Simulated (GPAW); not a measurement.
**Bands by layer and vacuum level of the (111) face of fcc Al (6-atom slab)**

Aim: the bands that angle-resolved photoemission would see on the (111) face of fcc Al (6-atom slab), and the vacuum level.

From the literature, measured:
- Work function, clean Al(111): 4.24 eV (quoted literature experimental value). Quoted in “Microstructure, Corrosion and Mechanical Properties of TiC Particles/Al-5Mg Composite Fillers for Tungsten Arc Welding of 5083 Aluminum Alloy”, 2019, pmc:6766326.

Program: GPAW 26.7.0. Level of theory: DFT, PBEsol, PAW datasets of GPAW, plane waves, scalar-relativistic. Results are calculated unless marked as measured.

## (1) Set-up

The structure is cubic, space group Fm-3m (No. 225). Conventional cell: a = 4.050 Å, b = 4.050 Å, c = 4.050 Å, α = 90.00°, β = 90.00°, γ = 90.00°. Nearest to Al lie 12 Al at 2.86 Å.

As a file:

```
Al
1.0
     0.00000    2.02481    2.02481
     2.02481    0.00000    2.02481
     2.02481    2.02481    0.00000
Al
1
Cartesian
  0.0000 0.0000 0.0000
```

## (2) The crystal that the slab is cut from

The crystal itself, as given and without relaxation, is the reference for what the surface changes.

run.py reads:

```python
import json
import numpy as np
from ase import Atoms
from ase.parallel import paropen
from gpaw import GPAW, PW, FermiDirac, Mixer, MixerDif, setup_paths

setup_paths.insert(0, '.')
atoms = Atoms(['Al'],
              cell=[[0.0, 2.024805, 2.024805], [2.024805, 0.0, 2.024805], [2.024805, 2.024805, 0.0]],
              scaled_positions=[[0.0, 0.0, 0.0]],
              pbc=(True, True, True))
params = dict(mode=PW(420),
              xc='PBEsol',
              kpts={'size': (10, 10, 10), 'gamma': True},
              occupations=FermiDirac(0.05),
              nbands=-4,
              maxiter=200,
              txt='gs.txt')
atoms.calc = calc = GPAW(**params)
atoms.get_potential_energy()
ef = calc.get_fermi_level()
nk, ns = len(calc.get_ibz_k_points()), calc.get_number_of_spins()
out = dict(free=atoms.get_potential_energy(force_consistent=True), ef=ef, nel=calc.get_number_of_electrons(), cell=atoms.cell[:], frac=atoms.get_scaled_positions(wrap=False),
           eig=[[calc.get_eigenvalues(k, s) for k in range(nk)] for s in range(ns)], forces=atoms.get_forces(apply_constraint=False))
with paropen('out.json', 'w') as f:
    json.dump(out, f, default=lambda a: a.tolist())
```

On the command line:

```sh
$ gpaw-setup -f PBEsol Al > setup.log
$ OMP_NUM_THREADS=1 mpirun -n 4 gpaw python run.py > run.log
```

Log:

```text
__  _  _
 | _ |_)|_||  |
 |__||  | ||/\| - 26.7.0

units:  Angstrom and eV
cores:  4
OpenMP: True

Versions:

Paths:

Git-hashes:

OMP_NUM_THREADS: 1

Environment variables:
  GPAW_CPUPY:          False
  GPAW_DEBUG:          False
  GPAW_MPI_BACKEND:    cgpaw
  GPAW_MPI_OPTIONS:    None
  GPAW_NO_C_EXTENSION: False
  GPAW_NO_GPU_MPI:     False
  GPAW_TRACE:          False
  GPAW_USE_GPUS:       False

Input parameters:
  mode=PW(ecut=420.0),
  kpts=MonkhorstPack(size=(10, 10, 10), gamma=True),
  maxiter=200,
  nbands=-4,
  occupations=Occupations(name='fermi-dirac', width=0.05, fixmagmom=False),
  xc=XC(name='PBEsol')

Diagonalizing LCAO Hamiltonian
Converting LCAO to pw mode

       Al

Atoms  # Å, Bohr magnetons
|   | symbol |        x |        y |        z |    initial magnetic moments |
|---|--------|----------|----------|----------|-----------------------------|
| 0 |     Al | 0.000000 | 0.000000 | 0.000000 | ( 0.0000,  0.0000,  0.0000) |

Unit cell  # Å
| periodic |        x |        y |        z |  lengths |    angles |
|----------|----------|----------|----------|----------|-----------|
|      yes | 0.000000 | 2.024805 | 2.024805 | 2.863507 | 60.000000 |
|      yes | 2.024805 | 0.000000 | 2.024805 | 2.863507 | 60.000000 |
|      yes | 2.024805 | 2.024805 | 0.000000 | 2.863507 | 60.000000 |

Number of symmetries: 48
Symmetry operations  # r_c * U_cc + t_c -> r_c
|    | kind |            matrix            |
|----|------|------------------------------|
|  0 |  σ   |  1, 0, 0,  1, 0,-1,  1,-1, 0 |
|  1 |  C2  |  1, 0, 0,  1,-1, 0,  1, 0,-1 |
|  2 |  E   |  1, 0, 0,  0, 1, 0,  0, 0, 1 |
|  3 |  σ   |  1, 0, 0,  0, 0, 1,  0, 1, 0 |
|  4 |  C4  |  1, 0,-1,  1, 0, 0,  1,-1, 0 |
|  5 |  S6  |  1, 0,-1,  1,-1, 0,  1, 0, 0 |
|  6 |  σ   |  1, 0,-1,  0, 1,-1,  0, 0,-1 |
|  7 |  C3  |  1, 0,-1,  0, 0,-1,  0, 1,-1 |
|  8 |  S6  |  1,-1, 0,  1, 0, 0,  1, 0,-1 |
|  9 |  C4  |  1,-1, 0,  1, 0,-1,  1, 0, 0 |
| 10 |  C3  |  1,-1, 0,  0,-1, 1,  0,-1, 0 |
| 11 |  σ   |  1,-1, 0,  0,-1, 0,  0,-1, 1 |
| 12 |  σ   |  0, 1, 0,  1, 0, 0,  0, 0, 1 |
| 13 |  C4  |  0, 1, 0,  0, 1,-1, -1, 1, 0 |
| 14 |  C3  |  0, 1, 0,  0, 0, 1,  1, 0, 0 |
| 15 |  S6  |  0, 1, 0, -1, 1, 0,  0, 1,-1 |
| 16 |  C2  |  0, 1,-1,  1, 0,-1,  0, 0,-1 |
| 17 |  σ   |  0, 1,-1,  0, 1, 0, -1, 1, 0 |
| 18 |  S4  |  0, 1,-1,  0, 0,-1,  1, 0,-1 |
| 19 |  C4  |  0, 1,-1, -1, 1, 0,  0, 1, 0 |
| 20 |  C3  |  0, 0, 1,  1, 0, 0,  0, 1, 0 |
| 21 |  σ   |  0, 0, 1,  0, 1, 0,  1, 0, 0 |
| 22 |  S6  |  0, 0, 1,  0,-1, 1, -1, 0, 1 |
| 23 |  C4  |  0, 0, 1, -1, 0, 1,  0,-1, 1 |
| 24 |  S4  |  0, 0,-1,  1, 0,-1,  0, 1,-1 |
| 25 |  C3  |  0, 0,-1,  0, 1,-1,  1, 0,-1 |
| 26 |  C2  |  0, 0,-1,  0,-1, 0, -1, 0, 0 |
| 27 |  S6  |  0, 0,-1, -1, 0, 0,  0,-1, 0 |
| 28 |  S4  |  0,-1, 1,  1,-1, 0,  0,-1, 0 |
| 29 |  C4  |  0,-1, 1,  0, 0, 1, -1, 0, 1 |
| 30 |  C2  |  0,-1, 1,  0,-1, 0,  1,-1, 0 |
| 31 |  σ   |  0,-1, 1, -1, 0, 1,  0, 0, 1 |
| 32 |  C3  |  0,-1, 0,  1,-1, 0,  0,-1, 1 |
| 33 |  S6  |  0,-1, 0,  0, 0,-1, -1, 0, 0 |
| 34 |  S4  |  0,-1, 0,  0,-1, 1,  1,-1, 0 |
| 35 |  C2  |  0,-1, 0, -1, 0, 0,  0, 0,-1 |
| 36 |  C2  | -1, 1, 0,  0, 1, 0,  0, 1,-1 |
| 37 |  S6  | -1, 1, 0,  0, 1,-1,  0, 1, 0 |
| 38 |  S4  | -1, 1, 0, -1, 0, 1, -1, 0, 0 |
| 39 |  C3  | -1, 1, 0, -1, 0, 0, -1, 0, 1 |
| 40 |  S6  | -1, 0, 1,  0, 0, 1,  0,-1, 1 |
| 41 |  C2  | -1, 0, 1,  0,-1, 1,  0, 0, 1 |
| 42 |  C3  | -1, 0, 1, -1, 1, 0, -1, 0, 0 |
| 43 |  S4  | -1, 0, 1, -1, 0, 0, -1, 1, 0 |
| 44 |  C2  | -1, 0, 0,  0, 0,-1,  0,-1, 0 |
| 45 |  i   | -1, 0, 0,  0,-1, 0,  0, 0,-1 |
| 46 |  σ   | -1, 0, 0, -1, 1, 0, -1, 0, 1 |
| 47 |  C2  | -1, 0, 0, -1, 0, 1, -1, 1, 0 |

BZ-sampling:
  Number of BZ points: 1000
  Number of IBZ points: 47

  Monkhorst-Pack size: [10, 10, 10]
  Monkhorst-Pack shift: [0.05, 0.05, 0.05]

K-points  # in reciprocal-cell coordinates
|     |                                coordinates |     weight |
|-----|--------------------------------------------|------------|
|   0 | (  0.00000000,   0.00000000,   0.00000000) | 0.00100000 |
|   1 | (  0.10000000,   0.10000000,   0.00000000) | 0.00600000 |
|   2 | (  0.10000000,   0.10000000,   0.10000000) | 0.00800000 |
|   3 | (  0.20000000,   0.10000000,   0.10000000) | 0.01200000 |
|   4 | (  0.20000000,   0.20000000,   0.00000000) | 0.00600000 |
|   5 | (  0.20000000,   0.20000000,   0.10000000) | 0.02400000 |
|   6 | (  0.20000000,   0.20000000,   0.20000000) | 0.00800000 |
|   7 | (  0.30000000,   0.20000000,   0.10000000) | 0.02400000 |
|   8 | (  0.30000000,   0.20000000,   0.20000000) | 0.02400000 |
|   9 | (  0.30000000,   0.30000000,   0.00000000) | 0.00600000 |
| ... |                                            |            |
|  46 | (  0.50000000,   0.50000000,   0.50000000) | 0.00400000 |

Plane wave coefficients: 332
Cutoff: 420.0 eV

Spin-components: 1 (collinear spins)
Bands:           5
Projectors:      5
Spin-degeneracy: 2
Datatype:        complex128

  Storage: CPU
  Wave functions: 1_244_560 bytes (311_140 per core)
  Projectors: 3_733_680 bytes (933_420 per core)

Parallelization:
  kpt:    4
  domain: 1
  band:   1

Density:
  Valence electrons: 3.0
  Components: 1
  Grid points: [14 14 14]
  Charge: 0.0  # |e|

Potential:
  Grid points: [14 14 14]

species:
  Al:
    name:    Aluminium
    Z:       13.0
    valence: 3
    core:    10
    charge:  0.0  # [|e|]
    compensation charges:
      type: gauss
      rc: 0.34  # [Å]
      lmax: 2
    cutoffs:
      filter: 1.91  # [Å]
      core: 2.36  # [Å]
    projectors
    | kind |    occ | energy [eV] | rcut [Å] |
    |------|--------|-------------|----------|
    |   3s |  2.000 |      -7.715 |    1.085 |
    |   3p |  1.000 |      -2.689 |    1.085 |
    |    s |        |      19.497 |    1.085 |
    |    p |        |      24.522 |    1.085 |
    |    d |        |       0.000 |    1.085 |

    Using partial waves for Al as LCAO basis

Reference energy: -6590.127727  # eV

eigensolver:
  PPCG
  Converge bands: occupied
  niter=2

density mixing:
  MSR1-Mixer
  Pratt-step length: 0.05
  Maximum mixing coefficient: 0.75
  Old densities: 10
  SVD Regularization: 0.005
  Good broyden scale: 1.0
  Trust region scale: 1.0
  Backstep threshold: 4.0
  History deletion threshold: 6.0
  Fourier metric: weight=20.0, sigma=0.015

occupation numbers:
  Fermi-Dirac:
    width: 0.0500  # eV

poisson solver:
  ecut: 3360.0  # eV

xc functional:
  name: PBEsol with 2 nearest neighbor stencil

Initialization done in: 1.644 s

convergence criteria:
- Maximum [total energy] change in last 3 cyles: 0.0005 eV / valence electron
- Maximum integral of absolute [dens]ity change: 0.0001 electrons / valence electron
- Maximum integral of absolute [eigenst]ate change: 4e-08 eV^2 / valence electron
maximum number of iterations: 200

SCF iterations
|iter     |     time |      energy | eigst |  dens |
|---------|----------|-------------|-------|-------|
|iter:   1|       0s |   -4.067899 | -0.25 |       |
|iter:   2|       0s |   -4.067594 | -3.39 | -0.98 |
|iter:   3|       0s |   -4.063149 | -3.25 | -1.00 |
|iter:   4|       0s |   -4.063122 | -3.95 | -1.57 |
|iter:   5|       0s |   -4.063130c| -5.90 | -2.93 |
|iter:   6|       1s |   -4.063131c| -6.51 | -3.34 |
|iter:   7|       1s |   -4.063131c| -8.49c| -4.66c|

Converged in 7 steps
SCF loop duration: 0.997 s (0.142 s/step)
Energy contributions relative to reference atoms: (reference = -6590.127727)

Energy contributions:
  Kinetic:           3.726370
  Coulomb:          -1.832418
  Zero:             -0.006826
  External:          0.000000
  Xc:               -5.946583
  Entropy:          -0.007348
  Spinorbit:         0.000000
  ----------------------------
  Free energy:      -4.066806
  Extrapolated:     -4.063131

dipole moment: (-6.958828, -6.958828, -6.958828)  # |e|*Ang

Fermi level: 7.174
Eigenvalues  # (at kpt = [0.000, 0.000, 0.000])
| band index |      eig [eV] | occ [0-2] |
|------------|---------------|-----------|
|          0 |        -4.047 |     2.000 |
|          1 |        19.628 |     0.000 |
|          2 |        19.630 |     0.000 |
|          3 |        21.050 |     0.000 |
|          4 |        21.050 |     0.000 |

No gap
No difference between direct/indirect transitions

Forces  # eV/Ang
|        x |       y |       z |
|----------|---------|---------|
| -0.00000 | 0.00000 | 0.00000 |  # Al   0

Force computation time: 0.010  # s
```

Elapsed: 5.4 s, on 4 MPI ranks of Arm Neoverse N1, shared host; 21 s of CPU time.

Numbers from this step:

* free energy: -4.067 eV
* Fermi energy: 7.174 eV

(Continued in part 2 of 4.)

[Logs are printed without paths, hosts, clocks, repeated set-up lines and the standing remarks that a program may print on its own settings, such as how far it seeks lower states.]

[Hosts, paths, dates, database ids (printed as entryN), source tags and the programs' standing remarks are cut or masked in the printed files.]

[Maps of the electrostatic potential energy from the unnamed code leave out the sawtooth potential of an applied field or a dipole correction, so their vacuum need not be flat; work functions include it.]
